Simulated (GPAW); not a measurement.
**Zr L₃-edge XANES of ZrO2 (P4_2/nmc)**

How does the Zr L₃ edge of ZrO2 (P4_2/nmc) move when the bonds are compressed or stretched?

Main program and level: GPAW 26.7.0; X-ray absorption from dipole matrix elements to empty bands, plane-wave PAW PBE.

Report form: the programs' logs are mostly left out.

## 1. Starting point

Symmetry: P4_2/nmc, No. 137, tetragonal system. The conventional cell has a = 3.596 Å, b = 3.596 Å, c = 5.177 Å, α = 90.00°, β = 90.00°, γ = 90.00°. Nearest to Zr lie 8 O at 2.08 to 2.37 Å. Nearest to O lie 4 Zr at 2.08 to 2.37 Å. Farther neighbours and most contacts between anions are not listed.

Structure file:

```
Zr O
1.0
     3.59610    0.00000    0.00000
     0.00000    3.59610    0.00000
     0.00000    0.00000    5.17700
Zr O
2 4
Direct
  0.50000 0.50000 0.50000
  0.00000 0.00000 0.00000
  0.50000 0.00000 0.79700
  0.50000 0.00000 0.29700
  0.00000 0.50000 0.70300
  0.00000 0.50000 0.20300
```

## 2. Ground state of the crystal

A plain self-consistent run shows whether there is a gap, which decides the set-up of the core-hole run.

scf.py

```python
import numpy as np
from ase import Atoms
from ase.parallel import parprint, paropen
from gpaw import GPAW, PW, FermiDirac, Mixer, MixerDif, setup_paths
from gpaw.test import gen
setup_paths.insert(0, '.')
gen('Zr', name='nch2p', xcname='PBE', corehole=(2, 1, 0), write_xml=True)
from gpaw.mpi import world
world.barrier()

atoms = Atoms('Zr2O4',
    cell=[[3.5961, 0, 0],
     [0, 3.5961, 0],
     [0, 0, 5.177]],
    scaled_positions=[[0.5, 0.5, 0.5],
     [0, 0, 0],
     [0.5, 0, 0.797],
     [0.5, 0, 0.297],
     [0, 0.5, 0.703],
     [0, 0.5, 0.203]],
    pbc=True)
atoms.calc = calc = GPAW(legacy_gpaw=True, mode=PW(500, force_complex_dtype=True), xc='PBE', setups={0: 'nch2p'},
    kpts={'size': (7, 7, 5), 'gamma': True}, occupations=FermiDirac(0.05),
    charge=0, mixer=Mixer(0.1, 5, 50), maxiter=150,
    convergence={'density': 0.0001, 'eigenstates': 1e-6}, txt='scf.txt')
energy = atoms.get_potential_energy() + calc.get_reference_energy()
ef = calc.get_fermi_level()
out = dict(energy=energy, fermi=ef, forces=atoms.get_forces().tolist())
parprint(f'all-electron energy {energy:.4f} eV, Fermi level {ef:.4f} eV')
ev = np.array([[calc.get_eigenvalues(k, s) for k in range(len(calc.get_ibz_k_points()))] for s in range(calc.get_number_of_spins())])
out['homo'], out['lumo'], out['counts'] = ev[ev < ef].max(), ev[ev > ef].min(), sorted(set((ev < ef).sum((0, 2)).tolist()))
out['filled'] = (ev[:, 0] < ef).sum(1).tolist()
import json
with paropen('out.json', 'w') as f:
    json.dump(out, f)
```

On the command line:

```console
$ OMP_NUM_THREADS=1 mpirun -n 4 gpaw python scf.py
```

It took 12 s on 4 MPI ranks of Arm Neoverse V2, shared host; peak memory 0.2 GiB.

The mesh shows a gap of 4.01 eV, so the hole is first treated in a charged cell, without the excited electron.

## 3. Reference energy of the supercell

The photon energy needs a difference of total energies, so the cell and mesh of the coming hole run are first run without a hole.

Changes to scf.py since step 2:

```diff
@@ -10,15 +10,21 @@
 
-atoms = Atoms('Zr2O4',
-    cell=[[3.5961, 0, 0],
-     [0, 3.5961, 0],
-     [0, 0, 5.177]],
-    scaled_positions=[[0.5, 0.5, 0.5],
+atoms = Atoms('Zr4O8',
+    cell=[[-3.5961, 3.5961, 0],
+     [-3.5961, -3.5961, 0],
+     [3.5961, 0, 5.177]],
+    scaled_positions=[[0.25, 0.75, 0.5],
+     [0.75, 0.25, 0.5],
      [0, 0, 0],
-     [0.5, 0, 0.797],
-     [0.5, 0, 0.297],
-     [0, 0.5, 0.703],
-     [0, 0.5, 0.203]],
+     [0.5, 0.5, 0],
+     [0.1485, 0.1485, 0.797],
+     [0.6485, 0.6485, 0.797],
+     [0.8985, 0.8985, 0.297],
+     [0.3985, 0.3985, 0.297],
+     [0.6015, 0.1015, 0.703],
+     [0.1015, 0.6015, 0.703],
+     [0.3515, 0.8515, 0.203],
+     [0.8515, 0.3515, 0.203]],
     pbc=True)
 atoms.calc = calc = GPAW(legacy_gpaw=True, mode=PW(500, force_complex_dtype=True), xc='PBE', setups={0: 'nch2p'},
-    kpts={'size': (7, 7, 5), 'gamma': True}, occupations=FermiDirac(0.05),
+    kpts={'size': (4, 4, 4), 'gamma': True}, occupations=FermiDirac(0.02),
     charge=0, mixer=Mixer(0.1, 5, 50), maxiter=150,
```

Elapsed: 51 s, on 4 MPI ranks; peak memory 0.31 GiB.

Reference energy: -408010.024 eV with the cores included.

## 4. Spectrum with FCH, Zr atom 1

The holes are 5.1 Å apart. In GPAW the data set carries the hole's charge, so charge=0 means a charged cell and charge=-1 a neutral one. The excited electron is left out and a uniform background balances the charge. After the field has converged, empty bands are computed with the density fixed and the dipole matrix elements are summed.

The absorber has 4 O at 2.08 Å and 4 O at 2.37 Å (distorted cubic, site symmetry -4m2).

xas.py

```python
import numpy as np
from ase import Atoms
from ase.parallel import parprint, paropen
from gpaw import GPAW, PW, FermiDirac, Mixer, MixerDif, setup_paths
from gpaw.test import gen
setup_paths.insert(0, '.')
gen('Zr', name='fch2p', xcname='PBE', corehole=(2, 1, 1), write_xml=True)
from gpaw.mpi import world
world.barrier()

atoms = Atoms('Zr4O8',
    cell=[[-3.5961, 3.5961, 0],
     [-3.5961, -3.5961, 0],
     [3.5961, 0, 5.177]],
    scaled_positions=[[0.25, 0.75, 0.5],
     [0.75, 0.25, 0.5],
     [0, 0, 0],
     [0.5, 0.5, 0],
     [0.1485, 0.1485, 0.797],
     [0.6485, 0.6485, 0.797],
     [0.8985, 0.8985, 0.297],
     [0.3985, 0.3985, 0.297],
     [0.6015, 0.1015, 0.703],
     [0.1015, 0.6015, 0.703],
     [0.3515, 0.8515, 0.203],
     [0.8515, 0.3515, 0.203]],
    pbc=True)
atoms.calc = calc = GPAW(legacy_gpaw=True, mode=PW(500, force_complex_dtype=True), xc='PBE', setups={0: 'fch2p'},
    kpts={'size': (4, 4, 4), 'gamma': True}, occupations=FermiDirac(0.02),
    charge=0, mixer=Mixer(0.1, 5, 50), maxiter=150,
    convergence={'density': 0.0001, 'eigenstates': 1e-6}, txt='scf.txt')
energy = atoms.get_potential_energy() + calc.get_reference_energy()
ef = calc.get_fermi_level()
out = dict(energy=energy, fermi=ef, forces=atoms.get_forces().tolist())
parprint(f'all-electron energy {energy:.4f} eV, Fermi level {ef:.4f} eV')
ev = np.array([[calc.get_eigenvalues(k, s) for k in range(len(calc.get_ibz_k_points()))] for s in range(calc.get_number_of_spins())])
out['homo'], out['lumo'], out['counts'] = ev[ev < ef].max(), ev[ev > ef].min(), sorted(set((ev < ef).sum((0, 2)).tolist()))
out['filled'] = (ev[:, 0] < ef).sum(1).tolist()

from ase.units import Ha
from gpaw.xas import dipole_matrix_elements
nb = int(calc.get_number_of_electrons() / 2) + 103
top, nb = nb, nb + 8 + nb // 12
nscf = calc.fixed_density(kpts={'size': (5, 5, 5), 'gamma': True}, nbands=nb,
    convergence={'bands': top, 'eigenstates': 5e-3}, maxiter=60, txt='nscf.txt')
cell = atoms.cell.array
ops = [cell.T @ U.T @ np.linalg.inv(cell.T) for U in nscf.wfs.kd.symmetry.op_scc]
filled = [48]  # bands filled in the ground state, by spin
E = np.arange(-6, 34, 0.1)
fwhm = np.interp(E, [4, 25], [1.57, 3.5])
Y, X, zero, highest = 0, 0, 1e9, 1e9
for spin in range(nscf.get_number_of_spins()):
    wfs = nscf.wfs
    mine = wfs.bd.get_slice()  # this rank's bands
    A = dipole_matrix_elements(wfs.setups[0])
    eps = np.zeros((wfs.kd.nibzkpts, nb))
    d = np.zeros((3, A.shape[1], wfs.kd.nibzkpts, nb), complex)
    for kpt in wfs.kpt_u:
        if kpt.s == spin and 0 in kpt.P_ani:
            eps[kpt.k, mine] = kpt.eps_n * Ha
            d[:, :, kpt.k, mine] = (kpt.weight * wfs.nspins / 2) ** 0.5 * np.inner(A, kpt.P_ani[0])
    world.sum(eps)
    world.sum(d)
    T = np.einsum('amkn,bmkn->abkn', d, d.conj()).real
    T = sum(np.einsum('ai,ijkn,bj->abkn', R, T, R) for R in ops) / len(ops)
    empty = np.ones_like(eps, bool) & (np.arange(nb) >= filled[spin])
    zero, highest = min(zero, eps[empty].min()), min(highest, eps[:, top - 1].min())
    lines = [(eps, T, empty)] if spin == 0 else lines + [(eps, T, empty)]
for eps, T, empty in lines:
    f = np.einsum('aakn->akn', T).reshape(3, -1)
    x = eps.ravel() - zero
    w = np.interp(x, E, fwhm) / 2.35482
    g = np.exp(-0.5 * ((E[:, None] - x) / w) ** 2) / (w * (2 * np.pi) ** 0.5)
    Y = Y + (f * empty.ravel()) @ g.T
    X = X + (f * ~empty.ravel()) @ g.T
out.update(E=E.round(2).tolist(), xas=Y.tolist(), xes=X.tolist(), zero=zero, valid=highest - zero, nk=len(eps), nb=nb)
for i in range(0, len(E), 10):
    parprint(f'{E[i]:7.2f}', *(f'{v:10.3e}' for v in Y[:, i]))
import json
with paropen('out.json', 'w') as f:
    json.dump(out, f)
```

On the command line:

```console
$ OMP_NUM_THREADS=1 mpirun -n 4 gpaw python xas.py
```

The job ended after 2 min (4 MPI ranks; peak memory 0.43 GiB; 8 min of CPU time).

The Zr L₃ spectrum, Zr atom 1, full core hole (charged cell) (energy from the lowest empty level; intensity scaled to a mean of 1 over the first 20 eV; polarised curves are means over the symmetry-equivalent atoms):

| E (eV) | isotropic | ε ⊥ c | ε ∥ c |
| --- | --- | --- | --- |
| -2.0 | 0.01 | 0.01 | 0.02 |
| -1.5 | 0.14 | 0.13 | 0.15 |
| -1.0 | 0.67 | 0.65 | 0.73 |
| -0.5 | 2.09 | 2.05 | 2.17 |
| 0.0 | 3.79 | 3.79 | 3.79 |
| 0.5 | 4.23 | 4.27 | 4.17 |
| 1.0 | 3.67 | 3.61 | 3.80 |
| 1.5 | 3.79 | 3.55 | 4.29 |
| 2.0 | 4.48 | 4.23 | 4.99 |
| 2.5 | 4.50 | 4.53 | 4.46 |
| 3.0 | 3.73 | 4.00 | 3.18 |
| 3.5 | 2.50 | 2.77 | 1.98 |
| 4.0 | 1.31 | 1.44 | 1.05 |
| 4.5 | 0.67 | 0.72 | 0.58 |
| 5.0 | 0.52 | 0.54 | 0.48 |
| 5.5 | 0.51 | 0.52 | 0.50 |
| 6.0 | 0.44 | 0.44 | 0.45 |
| 6.5 | 0.33 | 0.32 | 0.34 |
| 7.0 | 0.23 | 0.22 | 0.23 |
| 7.5 | 0.16 | 0.16 | 0.16 |
| 8.0 | 0.13 | 0.13 | 0.14 |
| 8.5 | 0.13 | 0.13 | 0.14 |
| 9.0 | 0.15 | 0.15 | 0.15 |
| 9.5 | 0.16 | 0.16 | 0.17 |
| 10.0 | 0.17 | 0.17 | 0.18 |
| 10.5 | 0.18 | 0.17 | 0.19 |
| 11.0 | 0.18 | 0.17 | 0.20 |
| 11.5 | 0.19 | 0.18 | 0.22 |
| 12.0 | 0.19 | 0.18 | 0.23 |
| 12.5 | 0.19 | 0.18 | 0.23 |
| 13.0 | 0.20 | 0.18 | 0.22 |
| 13.5 | 0.20 | 0.19 | 0.22 |
| 14.0 | 0.22 | 0.22 | 0.23 |
| 14.5 | 0.25 | 0.25 | 0.25 |
| 15.0 | 0.28 | 0.29 | 0.28 |
| 15.5 | 0.33 | 0.34 | 0.32 |
| 16.0 | 0.39 | 0.40 | 0.37 |
| 16.5 | 0.46 | 0.47 | 0.43 |
| 17.0 | 0.51 | 0.52 | 0.49 |
| 17.5 | 0.55 | 0.56 | 0.52 |
| 18.0 | 0.55 | 0.56 | 0.54 |
| 18.5 | 0.53 | 0.54 | 0.52 |
| 19.0 | 0.50 | 0.51 | 0.49 |
| 19.5 | 0.47 | 0.47 | 0.47 |
| 20.0 | 0.44 | 0.43 | 0.45 |
| 20.5 | 0.42 | 0.41 | 0.44 |
| 21.0 | 0.40 | 0.39 | 0.43 |
| 21.5 | 0.40 | 0.38 | 0.43 |
| 22.0 | 0.39 | 0.38 | 0.43 |
| 22.5 | 0.39 | 0.38 | 0.42 |
| 23.0 | 0.39 | 0.37 | 0.41 |
| 23.5 | 0.38 | 0.37 | 0.40 |
| 24.0 | 0.38 | 0.37 | 0.39 |
| 24.5 | 0.37 | 0.36 | 0.39 |
| 25.0 | 0.36 | 0.35 | 0.39 |
| 25.5 | 0.36 | 0.34 | 0.39 |
| 26.0 | 0.35 | 0.33 | 0.39 |
| 26.5 | 0.35 | 0.33 | 0.40 |
| 27.0 | 0.36 | 0.34 | 0.40 |
| 27.5 | 0.38 | 0.36 | 0.42 |
| 28.0 | 0.40 | 0.39 | 0.43 |
| 28.5 | 0.43 | 0.43 | 0.45 |
| 29.0 | 0.47 | 0.46 | 0.47 |
| 29.5 | 0.50 | 0.50 | 0.49 |
| 30.0 | 0.52 | 0.52 | 0.50 |
| 30.5 | 0.53 | 0.54 | 0.51 |
| 31.0 | 0.53 | 0.54 | 0.51 |
| 31.5 | 0.52 | 0.53 | 0.50 |
| 32.0 | 0.51 | 0.51 | 0.50 |

Main maxima below 30 eV (height): 0.4 eV (4.30), 2.2 eV (4.62) and 17.8 eV (0.55). At an L edge the dipole rule selects empty d (and weakly s) states on the absorber, and the strong line at the onset measures the empty part of its d band.

The energy difference (zero at 2243 eV) isn't read as a photon energy: for so heavy an absorber the terms left out (core spin–orbit splitting, the hole's spin, the functional's error) amount to tens of eV or more.

## 5. Reference energy of the supercell

The cell changes for the next run, so it gets a reference energy of its own.

The cell differs from the one that the last finished run ended in (a 5.086 → 4.982 Å, b 5.086 → 4.982 Å, c 6.303 → 6.175 Å).

Changes to scf.py since step 3:

```diff
@@ -11,5 +11,5 @@
 atoms = Atoms('Zr4O8',
-    cell=[[-3.5961, 3.5961, 0],
-     [-3.5961, -3.5961, 0],
-     [3.5961, 0, 5.177]],
+    cell=[[-3.52268961, 3.52268961, 0],
+     [-3.52268961, -3.52268961, 0],
+     [3.52268961, 0, 5.07131728]],
     scaled_positions=[[0.25, 0.75, 0.5],
```

On the command line:

```console
$ OMP_NUM_THREADS=1 mpirun -n 4 gpaw python scf.py
```

The job ended after 35 s (4 MPI ranks; peak memory 0.29 GiB; 2.3 min of CPU time).

Reference energy: -408009.466 eV with the cores included.

## 6. Spectrum with FCH, Zr atom 1

Shorter bonds are expected to push antibonding states and scattering resonances up, and longer ones down; the cell is scaled to test that.

Changed against the first core-hole run: volume scale from 1 to 0.94.

Changes to xas.py since step 4:

```diff
@@ -11,5 +11,5 @@
 atoms = Atoms('Zr4O8',
-    cell=[[-3.5961, 3.5961, 0],
-     [-3.5961, -3.5961, 0],
-     [3.5961, 0, 5.177]],
+    cell=[[-3.52268961, 3.52268961, 0],
+     [-3.52268961, -3.52268961, 0],
+     [3.52268961, 0, 5.07131728]],
     scaled_positions=[[0.25, 0.75, 0.5],
@@ -41,3 +41,3 @@
 from gpaw.xas import dipole_matrix_elements
-nb = int(calc.get_number_of_electrons() / 2) + 103
+nb = int(calc.get_number_of_electrons() / 2) + 98
 top, nb = nb, nb + 8 + nb // 12
```

On the command line:

```console
$ OMP_NUM_THREADS=1 mpirun -n 4 gpaw python xas.py
```

Wall time 76 s (4 MPI ranks); peak memory 0.4 GiB.

| E (eV) | first run | this run |
| --- | --- | --- |
| -2.0 | 0.01 | 0.01 |
| -1.0 | 0.67 | 0.61 |
| 0.0 | 3.79 | 3.61 |
| 1.0 | 3.67 | 3.32 |
| 2.0 | 4.48 | 3.76 |
| 3.0 | 3.73 | 4.04 |
| 4.0 | 1.31 | 2.03 |
| 5.0 | 0.52 | 0.54 |
| 6.0 | 0.44 | 0.51 |
| 7.0 | 0.23 | 0.33 |
| 8.0 | 0.13 | 0.19 |
| 9.0 | 0.15 | 0.16 |
| 10.0 | 0.17 | 0.17 |
| 11.0 | 0.18 | 0.16 |
| 12.0 | 0.19 | 0.17 |
| 13.0 | 0.20 | 0.19 |
| 14.0 | 0.22 | 0.22 |
| 15.0 | 0.28 | 0.26 |
| 16.0 | 0.39 | 0.34 |
| 17.0 | 0.51 | 0.46 |
| 18.0 | 0.55 | 0.55 |
| 19.0 | 0.50 | 0.54 |
| 20.0 | 0.44 | 0.47 |
| 21.0 | 0.40 | 0.42 |
| 22.0 | 0.39 | 0.39 |
| 23.0 | 0.39 | 0.39 |
| 24.0 | 0.38 | 0.38 |
| 25.0 | 0.36 | 0.37 |
| 26.0 | 0.35 | 0.35 |
| 27.0 | 0.36 | 0.34 |
| 28.0 | 0.40 | 0.35 |
| 29.0 | 0.47 | 0.39 |
| 30.0 | 0.52 | 0.45 |
| 31.0 | 0.53 | 0.50 |
| 32.0 | 0.51 | 0.51 |

The scaled spectrum changes by 14 % r.m.s. The highest intensity below 24 eV goes from 2.2 eV (4.62) to 2.6 eV (4.23).

The photon energy of the zero moves by -0.23 eV.

## 7. Supercell without a hole, the energy reference

The cell differs from the one that the last finished run ended in (a 4.982 → 5.034 Å, b 4.982 → 5.034 Å, c 6.175 → 6.240 Å).

Changes to scf.py since step 5:

```diff
@@ -11,5 +11,5 @@
 atoms = Atoms('Zr4O8',
-    cell=[[-3.52268961, 3.52268961, 0],
-     [-3.52268961, -3.52268961, 0],
-     [3.52268961, 0, 5.07131728]],
+    cell=[[-3.55977327, 3.55977327, 0],
+     [-3.55977327, -3.55977327, 0],
+     [3.55977327, 0, 5.1247035]],
     scaled_positions=[[0.25, 0.75, 0.5],
```

On the command line:

```console
$ OMP_NUM_THREADS=1 mpirun -n 4 gpaw python scf.py
```

It took 41 s on 4 MPI ranks; peak memory 0.31 GiB.

Reference energy: -408009.848 eV with the cores included.

## 8. Spectrum with FCH, Zr atom 1

Changed against the first core-hole run: volume scale from 1 to 0.97.

Changes to xas.py since step 6:

```diff
@@ -11,5 +11,5 @@
 atoms = Atoms('Zr4O8',
-    cell=[[-3.52268961, 3.52268961, 0],
-     [-3.52268961, -3.52268961, 0],
-     [3.52268961, 0, 5.07131728]],
+    cell=[[-3.55977327, 3.55977327, 0],
+     [-3.55977327, -3.55977327, 0],
+     [3.55977327, 0, 5.1247035]],
     scaled_positions=[[0.25, 0.75, 0.5],
@@ -41,3 +41,3 @@
 from gpaw.xas import dipole_matrix_elements
-nb = int(calc.get_number_of_electrons() / 2) + 98
+nb = int(calc.get_number_of_electrons() / 2) + 100
 top, nb = nb, nb + 8 + nb // 12
```

On the command line:

```console
$ OMP_NUM_THREADS=1 mpirun -n 4 gpaw python xas.py
```

Run time: 1.9 min. Hardware: 4 MPI ranks; peak memory 0.43 GiB; 7.4 min of CPU time.

| E (eV) | first run | this run |
| --- | --- | --- |
| -2.0 | 0.01 | 0.01 |
| -1.0 | 0.67 | 0.64 |
| 0.0 | 3.79 | 3.70 |
| 1.0 | 3.67 | 3.48 |
| 2.0 | 4.48 | 4.14 |
| 3.0 | 3.73 | 3.93 |
| 4.0 | 1.31 | 1.63 |
| 5.0 | 0.52 | 0.52 |
| 6.0 | 0.44 | 0.48 |
| 7.0 | 0.23 | 0.27 |
| 8.0 | 0.13 | 0.16 |
| 9.0 | 0.15 | 0.15 |
| 10.0 | 0.17 | 0.17 |
| 11.0 | 0.18 | 0.17 |
| 12.0 | 0.19 | 0.19 |
| 13.0 | 0.20 | 0.20 |
| 14.0 | 0.22 | 0.22 |
| 15.0 | 0.28 | 0.27 |
| 16.0 | 0.39 | 0.37 |
| 17.0 | 0.51 | 0.49 |
| 18.0 | 0.55 | 0.55 |
| 19.0 | 0.50 | 0.52 |
| 20.0 | 0.44 | 0.45 |
| 21.0 | 0.40 | 0.41 |
| 22.0 | 0.39 | 0.39 |
| 23.0 | 0.39 | 0.39 |
| 24.0 | 0.38 | 0.38 |
| 25.0 | 0.36 | 0.36 |
| 26.0 | 0.35 | 0.35 |
| 27.0 | 0.36 | 0.35 |
| 28.0 | 0.40 | 0.37 |
| 29.0 | 0.47 | 0.43 |
| 30.0 | 0.52 | 0.49 |
| 31.0 | 0.53 | 0.52 |
| 32.0 | 0.51 | 0.51 |

The scaled spectrum changes by 7 % r.m.s. The highest intensity below 24 eV goes from 2.2 eV (4.62) to 2.4 eV (4.43).

The photon energy of the zero moves by -0.11 eV.

## 9. Supercell without a hole, the energy reference

The cell differs from the one that the last finished run ended in (a 5.034 → 5.136 Å, b 5.034 → 5.136 Å, c 6.240 → 6.366 Å).

Changes to scf.py since step 7:

```diff
@@ -11,5 +11,5 @@
 atoms = Atoms('Zr4O8',
-    cell=[[-3.55977327, 3.55977327, 0],
-     [-3.55977327, -3.55977327, 0],
-     [3.55977327, 0, 5.1247035]],
+    cell=[[-3.63170727, 3.63170727, 0],
+     [-3.63170727, -3.63170727, 0],
+     [3.63170727, 0, 5.22826076]],
     scaled_positions=[[0.25, 0.75, 0.5],
```

On the command line:

```console
$ OMP_NUM_THREADS=1 mpirun -n 4 gpaw python scf.py
```

Run time: 45 s. Hardware: 4 MPI ranks; peak memory 0.31 GiB.

Reference energy: -408010.031 eV with the cores included.

## 10. Spectrum with FCH, Zr atom 1

Changed against the first core-hole run: volume scale from 1 to 1.03.

Changes to xas.py since step 8:

```diff
@@ -11,5 +11,5 @@
 atoms = Atoms('Zr4O8',
-    cell=[[-3.55977327, 3.55977327, 0],
-     [-3.55977327, -3.55977327, 0],
-     [3.55977327, 0, 5.1247035]],
+    cell=[[-3.63170727, 3.63170727, 0],
+     [-3.63170727, -3.63170727, 0],
+     [3.63170727, 0, 5.22826076]],
     scaled_positions=[[0.25, 0.75, 0.5],
@@ -41,3 +41,3 @@
 from gpaw.xas import dipole_matrix_elements
-nb = int(calc.get_number_of_electrons() / 2) + 100
+nb = int(calc.get_number_of_electrons() / 2) + 105
 top, nb = nb, nb + 8 + nb // 12
```

On the command line:

```console
$ OMP_NUM_THREADS=1 mpirun -n 4 gpaw python xas.py
```

Wall time 2 min (4 MPI ranks); peak memory 0.44 GiB.

| E (eV) | first run | this run |
| --- | --- | --- |
| -2.0 | 0.01 | 0.01 |
| -1.0 | 0.67 | 0.70 |
| 0.0 | 3.79 | 3.88 |
| 1.0 | 3.67 | 3.90 |
| 2.0 | 4.48 | 4.77 |
| 3.0 | 3.73 | 3.46 |
| 4.0 | 1.31 | 1.07 |
| 5.0 | 0.52 | 0.53 |
| 6.0 | 0.44 | 0.40 |
| 7.0 | 0.23 | 0.18 |
| 8.0 | 0.13 | 0.12 |
| 9.0 | 0.15 | 0.15 |
| 10.0 | 0.17 | 0.18 |
| 11.0 | 0.18 | 0.19 |
| 12.0 | 0.19 | 0.20 |
| 13.0 | 0.20 | 0.19 |
| 14.0 | 0.22 | 0.23 |
| 15.0 | 0.28 | 0.30 |
| 16.0 | 0.39 | 0.42 |
| 17.0 | 0.51 | 0.53 |
| 18.0 | 0.55 | 0.55 |
| 19.0 | 0.50 | 0.48 |
| 20.0 | 0.44 | 0.43 |
| 21.0 | 0.40 | 0.40 |
| 22.0 | 0.39 | 0.39 |
| 23.0 | 0.39 | 0.39 |
| 24.0 | 0.38 | 0.38 |
| 25.0 | 0.36 | 0.36 |
| 26.0 | 0.35 | 0.36 |
| 27.0 | 0.36 | 0.38 |
| 28.0 | 0.40 | 0.44 |
| 29.0 | 0.47 | 0.50 |
| 30.0 | 0.52 | 0.54 |
| 31.0 | 0.53 | 0.53 |
| 32.0 | 0.51 | 0.50 |

The scaled spectrum changes by 7 % r.m.s. The highest intensity below 24 eV stays at 2.2 eV.

The photon energy of the zero moves by +0.10 eV.

## 11. Reference energy of the supercell

The cell differs from the one that the last finished run ended in (a 5.136 → 5.185 Å, b 5.136 → 5.185 Å, c 6.366 → 6.427 Å).

Changes to scf.py since step 9:

```diff
@@ -11,5 +11,5 @@
 atoms = Atoms('Zr4O8',
-    cell=[[-3.63170727, 3.63170727, 0],
-     [-3.63170727, -3.63170727, 0],
-     [3.63170727, 0, 5.22826076]],
+    cell=[[-3.66662967, 3.66662967, 0],
+     [-3.66662967, -3.66662967, 0],
+     [3.66662967, 0, 5.27853558]],
     scaled_positions=[[0.25, 0.75, 0.5],
```

On the command line:

```console
$ OMP_NUM_THREADS=1 mpirun -n 4 gpaw python scf.py
```

The job ended after 52 s (4 MPI ranks; peak memory 0.31 GiB; 3.5 min of CPU time).

Reference energy: -408009.851 eV with the cores included.

(Continued in part 2 of 2.)

[Logs are printed without paths, hosts, clocks, repeated set-up lines and the standing remarks that a program may print on its own settings, such as how far it seeks lower states.]

[Hosts, paths, dates, database ids (printed as entryN), source tags and the programs' standing remarks are cut or masked in the printed files.]

[Lists of maxima count a maximum above −3 eV only where it reaches 4 % of the highest in the window and stands out from its surroundings by 2 % of it (1.5 % where it reaches 55 %); shoulders and weaker maxima are passed over, and of the rest the first, up to two pre-edge ones and the few strongest are named.]
